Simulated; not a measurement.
Computed results, one entry a study.

### Co2Ge: which magnetic order is lowest

Symmetry: P6_3/mmc, No. 194, hexagonal system. The conventional cell has a = 4.005 Å, b = 4.005 Å, c = 5.015 Å, α = 90.00°, β = 90.00°, γ = 120.00°. Co has 5 Ge at 2.31 to 2.51 Å and 6 Co at 2.63 Å nearest. Nearest to Co lie 8 Co at 2.51 to 2.63 Å and 6 Ge at 2.63 Å. Nearest to Ge lie 11 Co at 2.31 to 2.63 Å. Farther neighbours are not listed.

| Property | Result |
| --- | --- |
| method | LDA; plane-wave spin-polarised DFT, collinear, default PAW files, self-consistent single point (and 1 further level or step) |
| program | unnamed code |
| settings of one run | cutoff 420 eV, 12×12×8 k-mesh, Fermi-Dirac occupations, smearing width 0.1 eV, search for lower states off, start orbitals atoms, PAW set soft 2 |
| cost | 2 runs, 1.8 min in all on 4 threads of Arm Neoverse V2, shared host (the runs of this entry) |
| notes | The program’s warnings: seeded moment not kept. Functional: LDA. The cell is a computed entry of a database, at its computed volume; whether it is the phase that this substance takes at low temperature was not checked, so the results belong to this structure alone. The program’s own search for lower states was off in the run that this rests on. |
| lowest state found | non-magnetic |
| starts that kept a moment | 0 of 2 |

None of the 2 starts keeps a moment, so these runs find no magnetism at this level; orders in larger cells may still exist. The runs' energies spread over under 0.001 meV an atom.

[Hosts, paths, dates, database ids (printed as entryN), source tags and the programs' standing remarks are cut or masked in the printed files.]

[Where a cell is said to come from a database of computed structures, the database is the Materials Project.]
